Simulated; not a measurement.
# TiPbS3 (model structure): what the settings do to the optical spectrum

Aim: to see which settings the spectrum of TiPbS3 (model structure) depends on, and what each costs. The cell was made here by substitution or stacking, whether or not such a phase is known. It was built so: All Hf replaced by Ti and O replaced by S in the Pm-3m structure of HfPbO3.

Program: an electronic-structure code. Level of theory: DFT, PBE, plane-wave PAW, default files, scalar-relativistic, independent-particle optical response without local fields. Results are calculated unless marked as measured.

## Step 1: The starting structure

The structure is cubic, space group Pm-3m (No. 221). Conventional cell: a = 4.890 Å, b = 4.890 Å, c = 4.890 Å, α = 90.00°, β = 90.00°, γ = 90.00°. Pb has 12 S at 3.46 Å nearest. Nearest to Ti lie 6 S at 2.45 Å. Nearest to S lie 2 Ti at 2.45 Å. All Hf replaced by Ti and O replaced by S in the Pm-3m structure of HfPbO3. Farther neighbours and most contacts between anions are not listed.

Structure file:

```cif
data_structure
_symmetry_space_group_name_H-M 'Pm-3m'
_symmetry_Int_Tables_number 221
_cell_length_a 4.8905
_cell_length_b 4.8905
_cell_length_c 4.8905
_cell_angle_alpha 90.000
_cell_angle_beta 90.000
_cell_angle_gamma 90.000
_cell_volume 116.97
loop_
_atom_site_label
_atom_site_type_symbol
_atom_site_symmetry_multiplicity
_atom_site_Wyckoff_symbol
_atom_site_fract_x
_atom_site_fract_y
_atom_site_fract_z
_atom_site_occupancy
Pb1 Pb 1 a 0.00000 0.00000 0.00000 1
Ti1 Ti 1 b 0.50000 0.50000 0.50000 1
S1 S 3 c 0.50000 0.50000 0.00000 1
```

## Step 2: Relaxation

The structure was built or cut out here, so it is relaxed before any spectrum is computed.

This step: DFT, PBE, plane-wave PAW, default files, scalar-relativistic, relaxation.

The input, input.yaml:

```yaml
crystal:
  lattice:
    - [4.89049671, 0.0, 0.0]
    - [0.0, 4.89049671, 0.0]
    - [0.0, 0.0, 4.89049671]
  atoms:
    - { symbol: Pb, position: [0.0, 0.0, 0.0] }
    - { symbol: Ti, position: [0.5, 0.5, 0.5] }
    - { symbol: S, position: [0.5, 0.5, 0.0] }
    - { symbol: S, position: [0.5, 0.0, 0.5] }
    - { symbol: S, position: [0.0, 0.5, 0.5] }
kpoints:
  mp_grid: { grid: [5, 5, 5] }
scf:
  occupations: { method: fermi_dirac, width: 0.05 }
hamiltonian:
  xc: pbe
  pseudopotentials: { kind: paw }
output:
  forces: true
  stress: true
relax:
  f_tol: 0.02
  max_steps: 50
  cell: {}
```

On the command line:

```sh
dft run input.yaml --threads 2 --pin off --max-ram 5120MiB --backend cpu --events-out ev --progress --plain --runs-dir out
```

Numbers of over 12 decimals in the logs are rounded to 6 here.

The program printed:

```text
Engine: dft, x86_64-unknown-linux-gnu
Pseudopotentials: kind: paw
Pseudopotential: Pb, paw, valence charge 14, recommended cutoff 420 eV (normal), Pb.paw
Pseudopotential: Ti, paw, valence charge 12, recommended cutoff 420 eV (normal), Ti.paw
Pseudopotential: S, paw, valence charge 6, recommended cutoff 420 eV (normal), S.paw
Functional definition: PBE
  parameter kappa = 0.804
[...]
F+E_penalty+E_count = -17116.13159728 eV   max|allowed force component| = 5.180e-30 eV/Å   (the final SCF, on the basis selected at the relaxed cell)
  cell:  # Å, volume = 108.7210 Å³
    - [4.772777, 0, 0]
    - [0, 4.772777, 0]
    - [0, 0, 4.772777]
  atoms:
    - { symbol: Pb, position: [0, 0, 0] }
    - { symbol: Ti, position: [0.5, 0.5, 0.5] }
    - { symbol: S, position: [0.5, 0.5, 0] }
    - { symbol: S, position: [0.5, 0, 0.5] }
    - { symbol: S, position: [0, 0.5, 0.5] }
[key lines of the parts left out:]
SCF converged after 6 iterations
Free energy (F): -17116.131597 eV
Fermi energy:    8.271984 eV
P = ⅓ Tr σ = 0.0296 GPa (0.296 kbar)
```

Wall time 1.4 s (2 threads of AMD EPYC 9R45, shared host); peak memory 0.47 GiB; 2.5 s of CPU time.

Relaxation path:

```csv
step,energy less that of the first step (eV),largest force component (eV/Å),pressure (GPa),volume (Å³)
1,0.0000,0.0000,-4.81,116.97
2,-0.1317,0.0000,0.03,108.72
3*,-0.1311,0.0000,0.03,108.72
```

Relaxation steps marked * repeat the geometry before them on a plane-wave basis chosen anew for their cell, so energy and pressure can jump there.

The run keeps the 48 symmetry operations that it works with, so distortions that break them were not tested.

```csv
"conventional cell, symmetrised",before,after,change
a (Å),4.890,4.773,-2.4 %
b (Å),4.890,4.773,-2.4 %
c (Å),4.890,4.773,-2.4 %
volume (Å³/atom),23.39,21.74,-7.0 %
```

The relaxed structure:

```xyz
5
Lattice="4.7728 0.0000 0.0000 0.0000 4.7728 0.0000 0.0000 0.0000 4.7728" Properties=species:S:1:pos:R:3 pbc="T T T"
Pb    0.0000    0.0000    0.0000
Ti    2.3864    2.3864    2.3864
S     2.3864    2.3864    0.0000
S     2.3864    0.0000    2.3864
S     0.0000    2.3864    2.3864
```

The relaxation ends with a pressure of 0.03 GPa.

## Step 3: Spectrum

The spectrum is a sum over vertical transitions between filled and empty bands at the fixed density, so many empty bands are needed.

This step: DFT, PBE, plane-wave PAW, default files, scalar-relativistic, independent-particle optical response without local fields.

The input, input.yaml:

```yaml
crystal:
  lattice:
    - [4.7727773951, 0.0, 0.0]
    - [0.0, 4.7727773951, 0.0]
    - [0.0, 0.0, 4.7727773951]
  atoms:
    - { symbol: Pb, position: [0.0, 0.0, 0.0] }
    - { symbol: Ti, position: [0.5, 0.5, 0.5] }
    - { symbol: S, position: [0.5, 0.5, 0.0] }
    - { symbol: S, position: [0.5, 0.0, 0.5] }
    - { symbol: S, position: [0.0, 0.5, 0.5] }
kpoints:
  mp_grid: { grid: [6, 6, 6] }
scf:
  occupations: { method: fermi_dirac, width: 0.1 }
hamiltonian:
  xc: pbe
  pseudopotentials: { kind: paw }
output:
  optics:
    e_range: [0, 20]
    de: 0.05
    sigma: 0.1
    drude_damping: 0.05
    nscf_kmesh: { grid: [8, 8, 8] }
    bands: auto
```

The program printed:

```text
[...]
Crystal: 5 atoms, lattice volume = 108.721 Å³
Basis set: ecut = 420 eV, 2103 PW (Γ)
Bands: 27, of which v1, the nominal top of the filled ones, is band 22 counted from 1 (21 counted from 0)
[...]
k-points: 20 of 216
[...]
SCF 1 converged in 9 iterations: F = -17116.167922 eV  dr2 = 1.86e-12
[...]
SCF converged after 9 iterations
Free energy (F): -17116.167922 eV
[...]
Fermi energy:    8.370532 eV
[...]
(head of the table of spectra)
# intraband_term = drude
# n_periodic_directions = 3
# eps1_interband_at_0(xx yy zz xy xz yz) = 35.824613 35.824613 35.824613 0.000000 0.000000 -0.000000
# eps1_interband_at_0_completed(xx yy zz) = 35.842244 35.842244 35.842244
# k_sum = mesh_cells
# eps2_relative_error = 0.0021
# drude_weight_relative_error = 0.0095
# eps1_interband_at_0_relative_error = 0.0098
# f_sum_interband_n_eff(xx yy zz) = 39.210666 39.210666 39.210666
# f_sum_interband_n_eff_momentum_only(xx yy zz) = 33.978776 33.978776 33.978776
# fermi_ev = 8.404919
# fermi_mp_grid = 8 8 8
# fermi_mp_shift = 0 0 0
# occupation_method = fermi_dirac
# smearing_width_ev = 1e-1
# drude_damping_ev = 5e-2
# drude_plasma_energy_squared_ev2(xx yy zz xy xz yz) = 4.788171 4.788171 4.788171 -0.000000 0.000000 0.000000
# drude_plasma_energy_ev(xx yy zz) = 2.188189 2.188189 2.188189
# f_sum_intraband_n_eff(xx yy zz) = 0.377545 0.377545 0.377545
# f_sum_n_eff(xx yy zz) = 39.588211 39.588211 39.588211 of n_electrons = 44.000000
```

It took 32 s on 2 threads; peak memory 1.7 GiB.

Numbers from this step:

```
main peak of the optical conductivity above 1 eV, first axis : 1.634 eV
Drude plasma energy, first axis                              : 2.188 eV
bands summed                                                 : 111
spectra valid up to                                          : 39.83 eV
program's estimate of the k-sum error in Im epsilon          : 0.21 %
electrons in the f-sum                                       : 39.59
```

The Im ε, any direction has structure finer than the step of the table below, so its rows give means over 0.5 eV, whole bins alone (the curve runs from 0.3 to 20 eV). Peaks (eV: height): 1.60: 37.1.

Table of Im ε, any direction by photon energy; means over each step:

```csv
photon energy (eV),"Im ε, any direction"
1.0,9.34
1.5,28.6
2.0,20.4
2.5,12.5
3.0,10.9
3.5,9.26
4.0,10.2
4.5,9.84
5.0,8.24
5.5,6.14
6.0,3.54
6.5,2.39
7.0,2.28
7.5,3.83
8.0,4.04
8.5,2.80
9.0,2.97
9.5,3.56
10.0,2.81
10.5,2.64
11.0,3.20
11.5,2.88
12.0,2.31
12.5,2.11
13.0,2.10
13.5,1.83
14.0,1.30
14.5,1.02
15.0,0.899
15.5,0.801
16.0,0.715
16.5,0.491
17.0,0.366
17.5,0.261
18.0,0.262
18.5,0.451
19.0,0.576
19.5,0.412
```

## Step 4: Volume, +6 %

How does the response follow a deformation of the cell?

Changes to input.yaml since step 3:

```diff
@@ -2,5 +2,5 @@
   lattice:
-    - [4.7727773951, 0.0, 0.0]
-    - [0.0, 4.7727773951, 0.0]
-    - [0.0, 0.0, 4.7727773951]
+    - [4.8663850306, 0.0, 0.0]
+    - [0.0, 4.8663850306, 0.0]
+    - [0.0, 0.0, 4.8663850306]
   atoms:
```

The program printed:

```text
[...]
Crystal: 5 atoms, lattice volume = 115.244 Å³
Basis set: ecut = 420 eV, 2301 PW (Γ)
Bands: 27, of which v1, the nominal top of the filled ones, is band 22 counted from 1 (21 counted from 0)
[...]
k-points: 20 of 216
[...]
SCF 1 converged in 9 iterations: F = -17116.081226 eV  dr2 = 5.63e-12
[...]
SCF converged after 9 iterations
Free energy (F): -17116.081226 eV
[...]
Fermi energy:    7.619454 eV
[...]
(head of the table of spectra)
# intraband_term = drude
# n_periodic_directions = 3
[...]
# eps1_interband_at_0_completed(xx yy zz) = 36.048121 36.048121 36.048121
# k_sum = mesh_cells
# eps2_relative_error = 0.0018
# drude_weight_relative_error = 0.0089
# eps1_interband_at_0_relative_error = 0.0068
# f_sum_interband_n_eff(xx yy zz) = 39.105597 39.105597 39.105597
# f_sum_interband_n_eff_momentum_only(xx yy zz) = 33.993590 33.993590 33.993590
# fermi_ev = 7.647364
# fermi_mp_grid = 8 8 8
# fermi_mp_shift = 0 0 0
# occupation_method = fermi_dirac
# smearing_width_ev = 1e-1
# drude_damping_ev = 5e-2
[...]
# drude_plasma_energy_ev(xx yy zz) = 1.963214 1.963214 1.963214
# f_sum_intraband_n_eff(xx yy zz) = 0.322137 0.322137 0.322137
# f_sum_n_eff(xx yy zz) = 39.427733 39.427733 39.427733 of n_electrons = 44.000000
```

It took 34 s on 2 threads; peak memory 1.8 GiB.

This step gave:

```
main peak of the optical conductivity above 1 eV, first axis : 1.547 eV
centre of weight of the strongest loss peak in the window    : 17.27 eV
Drude plasma energy, first axis                              : 1.963 eV
bands summed                                                 : 113
spectra valid up to                                          : 39.56 eV
program's estimate of the k-sum error in Im epsilon          : 0.18 %
electrons in the f-sum                                       : 39.43
```

The atoms keep their fractional positions in the strained cell; they aren't relaxed.

The Im ε has structure finer than the step of the table below, so its rows give means over 0.5 eV, whole bins alone (the curve runs from 0.3 to 20 eV). Peaks (eV: height): base run 1.60: 37.1; volume, +6 % 1.50: 37.0.

The runs together. Im ε against photon energy; means over each step:

```csv
photon energy (eV),base run,"volume, +6 %"
1.0,9.34,10.6
1.5,28.6,30.2
2.0,20.4,17.9
2.5,12.5,11.6
3.0,10.9,9.96
3.5,9.26,10.2
4.0,10.2,9.63
4.5,9.84,9.25
5.0,8.24,7.57
5.5,6.14,4.45
6.0,3.54,2.59
6.5,2.39,1.91
7.0,2.28,2.11
7.5,3.83,3.91
8.0,4.04,3.37
8.5,2.80,2.42
9.0,2.97,2.95
9.5,3.56,3.69
10.0,2.81,2.93
10.5,2.64,3.20
11.0,3.20,3.34
11.5,2.88,2.50
12.0,2.31,2.17
12.5,2.11,2.15
13.0,2.10,2.02
13.5,1.83,1.50
14.0,1.30,1.13
14.5,1.02,0.995
15.0,0.899,0.885
15.5,0.801,0.752
16.0,0.715,0.524
16.5,0.491,0.377
17.0,0.366,0.275
17.5,0.261,0.234
18.0,0.262,0.272
18.5,0.451,0.449
19.0,0.576,0.554
19.5,0.412,0.456
```

The conductivity's main peak above 1 eV goes from 1.63 to 1.55 eV and the Drude plasma energy along the first axis goes from 2.19 to 1.96 eV, at about the same cost.

## Step 5: All-electron LAPW

An all-electron basis checks the pseudopotential approximation; it sums at mesh points, without interpolation.

This step: DFT, PBE, all-electron LAPW, scalar-relativistic, independent-particle optical response without local fields.

Changes to input.yaml since step 4:

```diff
@@ -2,5 +2,5 @@
   lattice:
-    - [4.8663850306, 0.0, 0.0]
-    - [0.0, 4.8663850306, 0.0]
-    - [0.0, 0.0, 4.8663850306]
+    - [4.7727773951, 0.0, 0.0]
+    - [0.0, 4.7727773951, 0.0]
+    - [0.0, 0.0, 4.7727773951]
   atoms:
@@ -17,3 +17,3 @@
   xc: pbe
-  pseudopotentials: { kind: paw }
+  pseudopotentials: { kind: all_electron, lapw: {} }
 output:
@@ -24,3 +24,3 @@
     drude_damping: 0.05
-    nscf_kmesh: { grid: [8, 8, 8] }
-    bands: auto
+    nscf_kmesh: { grid: [10, 10, 10] }
+    bands: { spectra_wanted_up_to: 20 }
```

The program printed:

```text
[...]
Crystal: 5 atoms, lattice volume = 108.721 Å³
Basis set: ecut = 302.934156 eV, 1309 PW (Γ), exchange–correlation at level 2
Bands: 64, of which v1, the nominal top of the filled ones, is band 53 counted from 1 (52 counted from 0)
[...]
k-points: 20 of 216
[...]
SCF 1 converged in 11 iterations: F = -623891.853222 eV  dr2 = 8.09e-12
[...]
SCF converged after 11 iterations
Free energy (F): -623891.853222 eV
[...]
Fermi energy:    10.211025 eV
[...]
(head of the table of spectra)
# intraband_term = drude
# n_periodic_directions = 3
[...]
# f_sum_interband_n_eff(xx yy zz) = 44.630310 44.630310 44.630310
# fermi_ev = 10.251098
# fermi_mp_grid = 10 10 10
# fermi_mp_shift = 0 0 0
# occupation_method = fermi_dirac
# smearing_width_ev = 1e-1
# intraband_participation_number = 260.817092 of 1000 mesh points
# intraband_mesh_spread = 1.161564
# drude_damping_ev = 5e-2
[...]
# drude_plasma_energy_ev(xx yy zz) = 2.136294 2.136294 2.136294
# intraband_mesh_error_estimate(xx yy zz lowest highest) = -0.135480 -0.135480 -0.135480 -0.135480 -0.135480
# f_sum_intraband_n_eff(xx yy zz) = 0.359850 0.359850 0.359850
# f_sum_n_eff(xx yy zz) = 44.990571 44.990571 44.990571 of n_electrons = 106.000000
# n_bands = 137
# n_bands_set_by = photon_energy
# valid_up_to_ev = 38.063513
```

Wall time 62 s (2 threads); peak memory 1.1 GiB.

This step gave:

* Drude plasma energy, first axis: 2.136 eV
* bands summed: 137
* spectra valid up to: 38.06 eV
* electrons in the f-sum: 44.99

The sum runs over mesh points 0.13 Å⁻¹ apart with no interpolation, so peaks are partly noise of the mesh, and the Drude plasma energy, a sum over the Fermi surface, isn't converged.

The Im ε has structure finer than the step of the table below, so its rows give means over 0.5 eV, whole bins alone (the curve runs from 0.3 to 20 eV). Peaks (eV: height): base run 1.60: 37.1; all-electron LAPW 1.30: 31.2, 1.85: 34.3, 2.65: 15.5, 3.15: 11.9, 4.25: 12.3.

The runs together. Table of Im ε by photon energy; means over each step:

```csv
photon energy (eV),base run,all-electron LAPW
1.0,9.34,7.11
1.5,28.6,27.8
2.0,20.4,22.7
2.5,12.5,13.2
3.0,10.9,10.0
3.5,9.26,9.13
4.0,10.2,10.2
4.5,9.84,9.74
5.0,8.24,8.49
5.5,6.14,5.90
6.0,3.54,3.78
6.5,2.39,2.37
7.0,2.28,2.19
7.5,3.83,3.93
8.0,4.04,3.93
8.5,2.80,2.99
9.0,2.97,2.96
9.5,3.56,3.47
10.0,2.81,2.83
10.5,2.64,2.62
11.0,3.20,3.23
11.5,2.88,2.84
12.0,2.31,2.34
12.5,2.11,2.15
13.0,2.10,2.05
13.5,1.83,1.87
14.0,1.30,1.30
14.5,1.02,1.01
15.0,0.899,0.922
15.5,0.801,0.785
16.0,0.715,0.686
16.5,0.491,0.528
17.0,0.366,0.336
17.5,0.261,0.282
18.0,0.262,0.262
18.5,0.451,0.444
19.0,0.576,0.584
19.5,0.412,0.407
```

The Drude plasma energy along the first axis goes from 2.19 to 2.14 eV, at 1.9 times the base run's time. Part of this change is the error of a sum at mesh points without interpolation, not the method.

## Step 6: Norm-conserving files

The geometry of step 3 again, with the potentials and the cutoff changed.

Another family of potentials for the same physics.

This step: DFT, PBE, plane waves, norm-conserving files, scalar-relativistic, independent-particle optical response without local fields.

Changes to input.yaml since step 5:

```diff
@@ -17,3 +17,3 @@
   xc: pbe
-  pseudopotentials: { kind: all_electron, lapw: {} }
+  pseudopotentials: { kind: nc }
 output:
@@ -24,3 +24,3 @@
     drude_damping: 0.05
-    nscf_kmesh: { grid: [10, 10, 10] }
-    bands: { spectra_wanted_up_to: 20 }
+    nscf_kmesh: { grid: [8, 8, 8] }
+    bands: auto
```

The cutoff isn't typed and follows the default for these files.

The program printed:

```text
[...]
Crystal: 5 atoms, lattice volume = 108.721 Å³
Basis set: ecut = 1155 eV, 9771 PW (Γ)
Bands: 27, of which v1, the nominal top of the filled ones, is band 22 counted from 1 (21 counted from 0)
[...]
k-points: 20 of 216
[...]
SCF 1 converged in 12 iterations: F = -4775.197407 eV  dr2 = 3.40e-8
[...]
SCF converged after 12 iterations
Free energy (F): -4775.197407 eV
[...]
Fermi energy:    8.499837 eV
[...]
(head of the table of spectra)
# intraband_term = drude
# n_periodic_directions = 3
[...]
# eps1_interband_at_0_completed(xx yy zz) = 35.668511 35.668511 35.668511
# k_sum = mesh_cells
# eps2_relative_error = 0.0023
# drude_weight_relative_error = 0.0105
# eps1_interband_at_0_relative_error = 0.0106
# f_sum_interband_n_eff(xx yy zz) = 39.755340 39.755340 39.755340
# f_sum_interband_n_eff_momentum_only(xx yy zz) = 48.301580 48.301580 48.301580
# fermi_ev = 8.534505
# fermi_mp_grid = 8 8 8
# fermi_mp_shift = 0 0 0
# occupation_method = fermi_dirac
# smearing_width_ev = 1e-1
# drude_damping_ev = 5e-2
[...]
# drude_plasma_energy_ev(xx yy zz) = 2.178882 2.178882 2.178882
# f_sum_intraband_n_eff(xx yy zz) = 0.374340 0.374340 0.374340
# f_sum_n_eff(xx yy zz) = 40.129680 40.129680 40.129680 of n_electrons = 44.000000
```

It took 60 s on 2 threads; peak memory 2.2 GiB.

Numbers from this step:

- main peak of the optical conductivity above 1 eV, first axis: 1.638 eV
- Drude plasma energy, first axis: 2.179 eV
- bands summed: 111
- spectra valid up to: 39.85 eV
- program's estimate of the k-sum error in Im epsilon: 0.23 %
- electrons in the f-sum: 40.13

The Im ε has structure finer than the step of the table below, so its rows give means over 0.5 eV, whole bins alone (the curve runs from 0.3 to 20 eV). Peaks (eV: height): base run 1.60: 37.1; norm-conserving files 1.60: 37.0.

The runs together. Table of Im ε by photon energy; means over each step:

```csv
photon energy (eV),base run,norm-conserving files
1.0,9.34,9.27
1.5,28.6,28.4
2.0,20.4,20.5
2.5,12.5,12.5
3.0,10.9,10.9
3.5,9.26,9.23
4.0,10.2,10.2
4.5,9.84,9.85
5.0,8.24,8.26
5.5,6.14,6.17
6.0,3.54,3.57
6.5,2.39,2.40
7.0,2.28,2.29
7.5,3.83,3.81
8.0,4.04,4.06
8.5,2.80,2.81
9.0,2.97,2.96
9.5,3.56,3.56
10.0,2.81,2.85
10.5,2.64,2.65
11.0,3.20,3.21
11.5,2.88,2.91
12.0,2.31,2.33
12.5,2.11,2.13
13.0,2.10,2.13
13.5,1.83,1.87
14.0,1.30,1.33
14.5,1.02,1.04
15.0,0.899,0.913
15.5,0.801,0.816
16.0,0.715,0.731
16.5,0.491,0.504
17.0,0.366,0.376
17.5,0.261,0.268
18.0,0.262,0.268
18.5,0.451,0.460
19.0,0.576,0.595
19.5,0.412,0.426
```

The conductivity's main peak above 1 eV goes from 1.63 to 1.64 eV and the Drude plasma energy along the first axis goes from 2.19 to 2.18 eV, at 1.9 times the base run's time.

(Part 1 of 2 ends here.)

[Logs are printed without paths, hosts, clocks, repeated set-up lines and the standing remarks that a program may print on its own settings, such as how far it seeks lower states.]

[Hosts, paths, dates, database ids (printed as entryN), source tags and the programs' standing remarks are cut or masked in the printed files.]
